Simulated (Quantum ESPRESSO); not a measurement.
# The valence band of TlClO3 as photoemission sees it, part 13 of 19

Wanted: projected DOS of TlClO3, weighted into photoemission and X-ray emission spectra, at several levels of theory.

Quantum ESPRESSO 7.5; DFT, PBEsol, plane waves, ultrasoft GBRV pseudopotentials, scalar-relativistic (the session's first sound run).

So far. Step 6 (With spin–orbit coupling: self-consistent run): The run ends at a pressure of -2.54 GPa, with forces up to 0.35 eV/Å. Step 10 (With LDA: self-consistent run): At this level the gap is 4.10 eV on the k-mesh of the self-consistent run, which can miss the band edges.

## Step 13: With LDA: bands

Level of this step: DFT, LDA, plane waves, ultrasoft GBRV pseudopotentials, scalar-relativistic (Quantum ESPRESSO).

The bands are solved at chosen points on the fixed potential.

The input, bands.in:

```
&control
  calculation = 'bands'
  prefix = 'pes'
  outdir = './tmp'
  pseudo_dir = './pp'
  verbosity = 'high'
/
&system
  ibrav = 0
  nat = 5
  ntyp = 3
  ecutwfc = 40.0
  ecutrho = 200.0
  occupations = 'smearing'
  nbnd = 33
  smearing = 'fd'
  degauss = 0.00147
/
&electrons
  conv_thr = 3e-08
  mixing_beta = 0.5
  electron_maxstep = 120
  diago_full_acc = .true.
/
ATOMIC_SPECIES
Tl 204.3800 tl_lda_v1.2.uspp.F.UPF
Cl 35.4500 cl_lda_v1.4.uspp.F.UPF
O 15.9990 o_lda_v1.2.uspp.F.UPF
CELL_PARAMETERS angstrom
 3.058187764 1.765645529 2.908599315
 -3.058187764 1.765645529 2.908599315
 0.000000000 -3.531291058 2.908599315
ATOMIC_POSITIONS crystal
Tl 0.999344000 0.999344000 0.999344000
Cl 0.511158000 0.511158000 0.511158000
O 0.444228000 0.841042000 0.444228000
O 0.444228000 0.444228000 0.841042000
O 0.841042000 0.444228000 0.444228000
K_POINTS crystal
87
 0.00000000 0.00000000 0.00000000 1
 0.04166667 0.04166667 0.04166667 1
 0.08333333 0.08333333 0.08333333 1
 0.12500000 0.12500000 0.12500000 1
 0.16666667 0.16666667 0.16666667 1
 0.20833333 0.20833333 0.20833333 1
 ! [... 79 more points ...]
 0.04166667 0.00000000 0.04166667 1
 0.00000000 0.00000000 0.00000000 1
```

On the command line:

```bash
$ OMP_NUM_THREADS=1 mpirun -n 4 pw.x -nk 4 -in bands.in > bands.out
```

The log of the run:

```text
[banner, memory and clock lines left out]
Program PWSCF v.7.5 starts

          URL

     Atomic positions and unit cell read from directory:
     ./tmp/pes.save/

     Message from routine setup:
     using ibrav=0 with symmetry is DISCOURAGED, use correct ibrav instead

     G-vector sticks info

     bravais-lattice index     =            0
     lattice parameter (alat)  =       8.6454  a.u.
     unit-cell volume          =     635.9155 (a.u.)^3
     number of atoms/cell      =            5
     number of atomic types    =            3
     number of electrons       =        38.00
     number of Kohn-Sham states=           33
     kinetic-energy cutoff     =      40.0000  Ry
     charge density cutoff     =     200.0000  Ry
     Exchange-correlation= SLA  PZ   NOGX NOGC
                           (   1   1   0   0   0   0   0)

     celldm(1)=   8.645361  celldm(2)=   0.000000  celldm(3)=   0.000000
     celldm(4)=   0.000000  celldm(5)=   0.000000  celldm(6)=   0.000000

     crystal axes: (cart. coord. in units of alat)
               a(1) = (   0.668467   0.385940   0.635769 )
               a(2) = (  -0.668467   0.385940   0.635769 )
               a(3) = (   0.000000  -0.771879   0.635769 )

     reciprocal axes: (cart. coord. in units 2 pi/alat)
               b(1) = (  0.747980  0.431847  0.524299 )
               b(2) = ( -0.747980  0.431847  0.524299 )
               b(3) = (  0.000000 -0.863693  0.524299 )

     PseudoPot. # 1 for Tl read from file:
     ./pp/tl_lda_v1.2.uspp.F.UPF
     Pseudo is Ultrasoft + core correction, Zval = 13.0
     Generated by new atomic code, or converted to UPF format
     Using radial grid of  899 points,  6 beta functions with:
                l(1) =   0
                l(2) =   0
                l(3) =   1
                l(4) =   1
                l(5) =   2
                l(6) =   2
     Q(r) pseudized with  6 coefficients,  rinner =    1.100   1.100   1.100
                                                       1.100   1.100

     PseudoPot. # 2 for Cl read from file:
     ./pp/cl_lda_v1.4.uspp.F.UPF
     Pseudo is Ultrasoft + core correction, Zval =  7.0
     Generated by new atomic code, or converted to UPF format
     Using radial grid of  909 points,  6 beta functions with:
                l(1) =   0
                l(2) =   0
                l(3) =   1
                l(4) =   1
                l(5) =   2
                l(6) =   2
     Q(r) pseudized with  8 coefficients,  rinner =    1.300   1.300   1.300
                                                       1.300   1.300

     PseudoPot. # 3 for O  read from file:
     ./pp/o_lda_v1.2.uspp.F.UPF
     Pseudo is Ultrasoft + core correction, Zval =  6.0
     Generated by new atomic code, or converted to UPF format
     Using radial grid of  737 points,  5 beta functions with:
                l(1) =   0
                l(2) =   0
                l(3) =   1
                l(4) =   1
                l(5) =   2
     Q(r) pseudized with  8 coefficients,  rinner =    0.900   0.900   0.900
                                                       0.900   0.900

     atomic species   valence    mass     pseudopotential
     Tl               13.00   204.38000     Tl( 1.00)
     Cl                7.00    35.45000     Cl( 1.00)
     O                 6.00    15.99900     O ( 1.00)

      6 Sym. Ops. (no inversion) found

                                    s                        frac. trans.

      isym =  1     identity

 cryst.   s( 1) = (     1          0          0      )
                  (     0          1          0      )
                  (     0          0          1      )

 cart.    s( 1) = (  1.0000000  0.0000000  0.0000000 )
                  (  0.0000000  1.0000000 -0.0000000 )
                  (  0.0000000 -0.0000000  1.0000000 )

      isym =  2     120 deg rotation - cryst. axis [0,0,1]

 cryst.   s( 2) = (     0          1          0      )
                  (     0          0          1      )
                  (     1          0          0      )

 cart.    s( 2) = ( -0.5000000 -0.8660254  0.0000000 )
                  (  0.8660254 -0.5000000  0.0000000 )
                  (  0.0000000  0.0000000  1.0000000 )

      isym =  3     120 deg rotation - cryst. axis [0,0,-1]

 cryst.   s( 3) = (     0          0          1      )
                  (     1          0          0      )
                  (     0          1          0      )

 cart.    s( 3) = ( -0.5000000  0.8660254 -0.0000000 )
                  ( -0.8660254 -0.5000000  0.0000000 )
                  ( -0.0000000 -0.0000000  1.0000000 )

      isym =  4     inv. 180 deg rotation - cart. axis [1,0,0]

 cryst.   s( 4) = (     0          1          0      )
                  (     1          0          0      )
                  (     0          0          1      )

 cart.    s( 4) = ( -1.0000000  0.0000000  0.0000000 )
                  ( -0.0000000  1.0000000 -0.0000000 )
                  ( -0.0000000 -0.0000000  1.0000000 )

      isym =  5     inv. 180 deg rotation - cryst. axis [0,1,0]

 cryst.   s( 5) = (     1          0          0      )
                  (     0          0          1      )
                  (     0          1          0      )

 cart.    s( 5) = (  0.5000000  0.8660254 -0.0000000 )
                  (  0.8660254 -0.5000000  0.0000000 )
                  (  0.0000000 -0.0000000  1.0000000 )

      isym =  6     inv. 180 deg rotation - cryst. axis [1,1,0]

 cryst.   s( 6) = (     0          0          1      )
                  (     0          1          0      )
                  (     1          0          0      )

 cart.    s( 6) = (  0.5000000 -0.8660254  0.0000000 )
                  ( -0.8660254 -0.5000000  0.0000000 )
                  ( -0.0000000  0.0000000  1.0000000 )

   Cartesian axes

     site n.     atom                  positions (alat units)
         1        Tl     tau(   1) = (   0.0000000  -0.0000000   1.9060570  )
         2        Cl     tau(   2) = (   0.0000000   0.0000000   0.9749359  )
         3        O      tau(   3) = (  -0.2652570   0.1531462   1.0995619  )
         4        O      tau(   4) = (   0.0000000  -0.3062924   1.0995619  )
         5        O      tau(   5) = (   0.2652570   0.1531462   1.0995619  )

   Crystallographic axes

     site n.     atom                  positions (cryst. coord.)
         1        Tl     tau(   1) = (  0.9993440  0.9993440  0.9993440  )
         2        Cl     tau(   2) = (  0.5111580  0.5111580  0.5111580  )
         3        O      tau(   3) = (  0.4442280  0.8410420  0.4442280  )
         4        O      tau(   4) = (  0.4442280  0.4442280  0.8410420  )
         5        O      tau(   5) = (  0.8410420  0.4442280  0.4442280  )

[...]
Computing kpt #:    11  of    22 on this pool

     Computing kpt #:    12  of    22 on this pool

     Computing kpt #:    13  of    22 on this pool

     Computing kpt #:    14  of    22 on this pool
     c_bands:  1 eigenvalues not converged

     Computing kpt #:    15  of    22 on this pool

     Computing kpt #:    16  of    22 on this pool

     Computing kpt #:    17  of    22 on this pool

     Computing kpt #:    18  of    22 on this pool

     Computing kpt #:    19  of    22 on this pool

     Computing kpt #:    20  of    22 on this pool

     Computing kpt #:    21  of    22 on this pool

     Computing kpt #:    22  of    22 on this pool

     ethr =  7.89E-11,  avg # of iterations = 59.5

     End of band structure calculation

          k = 0.0000 0.0000 0.0000 (  2741 PWs)   bands (ev):

   -21.0401 -15.8216 -15.8216  -7.6625  -6.1018  -6.1018  -6.0420  -6.0332
    -6.0332  -4.2442  -3.8137  -3.8137  -0.1106   0.3245   0.3245   1.1866
     1.1866   2.2481   2.2854   8.2561   8.9289   8.9289  10.0002  10.0002
    10.7093  12.8137  12.8137  13.3417  15.8342  15.8342  16.4145  17.3155
    18.4310

          k = 0.0000 0.0000 0.0655 (  2717 PWs)   bands (ev):

   -21.0390 -15.8228 -15.8228  -7.6718  -6.1002  -6.1002  -6.0420  -6.0332
    -6.0332  -4.2356  -3.8076  -3.8076  -0.1055   0.3151   0.3151   1.1934
     1.1934   2.2606   2.2889   8.2235   8.8874   8.8874   9.9705   9.9705
    10.6634  12.8992  12.8992  13.4349  15.8690  15.8690  16.1819  17.3300
    18.3804

          k =-0.0000-0.0000 0.1311 (  2735 PWs)   bands (ev):

   -21.0357 -15.8265 -15.8265  -7.6986  -6.0962  -6.0962  -6.0431  -6.0338
    -6.0338  -4.2110  -3.7896  -3.7896  -0.0905   0.2873   0.2873   1.2133
     1.2133   2.2976   2.2991   8.1277   8.7705   8.7705   9.8929   9.8929
    10.5430  13.1362  13.1362  13.6937  15.6558  15.9698  15.9698  17.4433
    18.2480

          k = 0.0000 0.0000 0.1966 (  2720 PWs)   bands (ev):

   -21.0304 -15.8324 -15.8324  -7.7403  -6.0896  -6.0896  -6.0438  -6.0344
    -6.0344  -4.1736  -3.7606  -3.7606  -0.0663   0.2427   0.2427   1.2455
     1.2455   2.3155   2.3571   7.9761   8.5981   8.5981   9.7898   9.7898
    10.3829  13.4812  13.4812  14.0730  15.0806  16.1237  16.1237  17.6655
    18.0790

          k = 0.0000 0.0000 0.2621 (  2726 PWs)   bands (ev):

[...]
17.9308

          k = 0.0000 0.0000 0.3277 (  2729 PWs)   bands (ev):

[...]
17.8757

          k = 0.0000 0.0000 0.3932 (  2732 PWs)   bands (ev):

[...]
17.9766

          k = 0.0000 0.0000 0.4588 (  2723 PWs)   bands (ev):

[...]
18.2227

          k = 0.0000-0.0000 0.5243 (  2705 PWs)   bands (ev):

[...]
18.5520

          k = 0.0000 0.0000 0.5898 (  2711 PWs)   bands (ev):

[...]
18.9210

          k = 0.0000-0.0000 0.6554 (  2714 PWs)   bands (ev):

[...]
19.3148

          k =-0.0000 0.0000 0.7209 (  2690 PWs)   bands (ev):

[...]
19.7043

          k = 0.0000 0.0000 0.7864 (  2694 PWs)   bands (ev):

[...]
19.9138

          k = 0.0109 0.0000 0.7864 (  2694 PWs)   bands (ev):

[...]
19.9093

          k = 0.0219 0.0000 0.7864 (  2698 PWs)   bands (ev):

[...]
19.8940

          k = 0.0328 0.0000 0.7864 (  2702 PWs)   bands (ev):

[...]
19.8694

          k = 0.0437 0.0000 0.7864 (  2706 PWs)   bands (ev):

[...]
k = 0.0546 0.0000 0.7864 (  2702 PWs)   bands (ev):

[...]
k = 0.0656 0.0000 0.7864 (  2704 PWs)   bands (ev):

[...]
k = 0.0765 0.0000 0.7864 (  2696 PWs)   bands (ev):

[...]
k = 0.1202-0.0000 0.7864 (  2696 PWs)   bands (ev):

[...]
k = 0.6824-0.3183 0.2621 (  2692 PWs)   bands (ev):

[...]
k = 0.6567-0.2738 0.2621 (  2708 PWs)   bands (ev):

[...]
k = 0.6310-0.2292 0.2621 (  2712 PWs)   bands (ev):

[...]
k = 0.6053-0.1847 0.2621 (  2700 PWs)   bands (ev):

[...]
k = 0.5796-0.1402 0.2621 (  2708 PWs)   bands (ev):

[...]
k = 0.5539-0.0957 0.2621 (  2708 PWs)   bands (ev):

[...]
k = 0.5282-0.0512 0.2621 (  2710 PWs)   bands (ev):

[...]
k = 0.5025-0.0067 0.2621 (  2706 PWs)   bands (ev):

[...]
k = 0.1558 0.0900 0.1092 (  2735 PWs)   bands (ev):

[...]
k = 0.1247 0.0720 0.0874 (  2732 PWs)   bands (ev):

[...]
k = 0.0935 0.0540 0.0655 (  2728 PWs)   bands (ev):

[...]
k = 0.0623 0.0360 0.0437 (  2722 PWs)   bands (ev):

[...]
k = 0.0312 0.0180 0.0218 (  2730 PWs)   bands (ev):

[...]
k = 0.0000 0.0000 0.0000 (  2741 PWs)   bands (ev):

[...]
k = 0.0569-0.0000-0.0000 (  2729 PWs)   bands (ev):

[...]
k = 0.1137-0.0000-0.0000 (  2723 PWs)   bands (ev):

[...]
k = 0.1706-0.0000-0.0000 (  2725 PWs)   bands (ev):

[...]
k = 0.2275 0.0000-0.0000 (  2719 PWs)   bands (ev):

[...]
k = 0.2843-0.0000 0.0000 (  2712 PWs)   bands (ev):

[...]
k = 0.3412-0.0000-0.0000 (  2714 PWs)   bands (ev):

[...]
k = 0.3981-0.0000-0.0000 (  2712 PWs)   bands (ev):

[...]
k = 0.4549 0.0000 0.0000 (  2710 PWs)   bands (ev):

[...]
k = 0.5118 0.0000-0.0000 (  2708 PWs)   bands (ev):

[...]
k = 0.5687-0.0000-0.0000 (  2714 PWs)   bands (ev):

[...]
k = 0.6255-0.0000-0.0000 (  2722 PWs)   bands (ev):

[...]
k = 0.6824-0.0000-0.0000 (  2726 PWs)   bands (ev):

[...]
k = 0.4068-0.1591 0.5243 (  2726 PWs)   bands (ev):

[...]
k = 0.4040-0.1639 0.5243 (  2728 PWs)   bands (ev):

[...]
k = 0.4013-0.1686 0.5243 (  2728 PWs)   bands (ev):

[...]
k = 0.3986-0.1733 0.5243 (  2726 PWs)   bands (ev):

[...]
k = 0.2493-0.1439 0.3495 (  2721 PWs)   bands (ev):

[...]
k = 0.2182-0.1260 0.3058 (  2718 PWs)   bands (ev):

[...]
18.4848

          k = 0.1870-0.1080 0.2621 (  2712 PWs)   bands (ev):

[...]
18.5137

          k = 0.1558-0.0900 0.2185 (  2713 PWs)   bands (ev):

[...]
18.3233

          k = 0.1247-0.0720 0.1748 (  2721 PWs)   bands (ev):

[...]
18.1151

          k = 0.0935-0.0540 0.1311 (  2721 PWs)   bands (ev):

[...]
18.1338

          k = 0.0623-0.0360 0.0874 (  2722 PWs)   bands (ev):

[...]
18.2817

          k = 0.0312-0.0180 0.0437 (  2729 PWs)   bands (ev):

   -21.0393 -15.8229 -15.8222  -7.6667  -6.1009  -6.1002  -6.0421  -6.0333
    -6.0333  -4.2435  -3.8069  -3.8062  -0.1560   0.3185   0.3516   1.1910
     1.2069   2.2548   2.2859   8.2441   8.9023   8.9063   9.9508   9.9917
    10.6840  12.8465  12.9052  13.4119  15.7911  15.8335  16.3067  17.3558
    18.3933

          k = 0.0000 0.0000 0.0000 (  2741 PWs)   bands (ev):

   -21.0401 -15.8216 -15.8216  -7.6625  -6.1018  -6.1018  -6.0420  -6.0332
    -6.0332  -4.2442  -3.8137  -3.8137  -0.1106   0.3245   0.3245   1.1866
     1.1866   2.2481   2.2854   8.2561   8.9289   8.9289  10.0002  10.0002
    10.7093  12.8137  12.8137  13.3417  15.8342  15.8342  16.4145  17.3155
    18.4310

     XML data file, pseudopotentials, collected wavefunctions

                                        0.00s GPU  (    1542 calls)
```

Run time: 39 s. Hardware: 4 MPI ranks of Arm Neoverse V2, shared host.

This step gave:

```
gap on the path              : 4.096 eV
least direct gap on the path : 4.199 eV
valence top on path          : 0.0076 eV
```

Electronic bands along the path, in eV, zero at the valence-band maximum; v1 is the highest filled band, c1 the lowest empty one:

```
     point     v4     v3     v2     v1    c1    c2    c3    c4
         Γ  -1.56  -1.56  -0.50  -0.47  5.50  6.18  6.18  7.25
   halfway  -1.36  -1.36  -0.36  -0.14  4.62  5.22  5.22  6.72
         T  -1.14  -1.14  -0.26   0.00  4.20  4.55  4.55  6.45
   halfway  -1.16  -1.15  -0.27   0.00  4.24  4.58  4.58  6.43
        H2  -1.18  -1.16  -0.30  -0.01  4.36  4.67  4.68  6.37
jump to H0  -1.18  -1.16  -0.30  -0.01  4.36  4.67  4.68  6.37
   halfway  -1.54  -0.71  -0.49  -0.24  4.88  5.37  5.84  6.14
         L  -1.44  -0.60  -0.51  -0.23  4.10  5.83  6.41  6.70
   halfway  -1.50  -1.04  -0.49  -0.41  4.95  6.02  6.29  6.53
         Γ  -1.56  -1.56  -0.50  -0.47  5.50  6.18  6.18  7.25
   halfway  -1.57  -0.72  -0.51  -0.38  5.23  5.41  6.38  6.51
        S0  -1.41  -0.95  -0.46  -0.19  4.87  5.21  5.67  6.02
jump to S2  -1.41  -0.95  -0.46  -0.19  4.87  5.21  5.67  6.02
   halfway  -1.37  -1.00  -0.45  -0.19  4.86  5.22  5.66  6.00
         F  -1.35  -1.02  -0.45  -0.18  4.85  5.23  5.66  6.00
   halfway  -1.45  -1.17  -0.46  -0.28  4.95  5.60  6.04  6.32
         Γ  -1.56  -1.56  -0.50  -0.47  5.50  6.18  6.18  7.25
```

Side by side:

```
                         quantity  this run  base run  difference
             gap on the path (eV)    4.0964    4.1956     -0.0992
least direct gap on the path (eV)    4.1992    4.3061      -0.107
```

The two runs differ clearly in the least direct gap on the path: 4.20 eV against 4.31 eV.

At this level the gap is 4.10 eV on the path.

(Continued in part 14 of 19.)

[Logs are printed without paths, hosts, clocks, repeated set-up lines and the standing remarks that a program may print on its own settings, such as how far it seeks lower states.]

[Hosts, paths, dates, database ids (printed as entryN), source tags and the programs' standing remarks are cut or masked in the printed files.]

[Maps of the electrostatic potential energy from the unnamed code leave out the sawtooth potential of an applied field or a dipole correction, so their vacuum need not be flat; work functions include it.]

[Peak lists hold at most the 14 tallest peaks of each spectrum; further lines can be left out.]
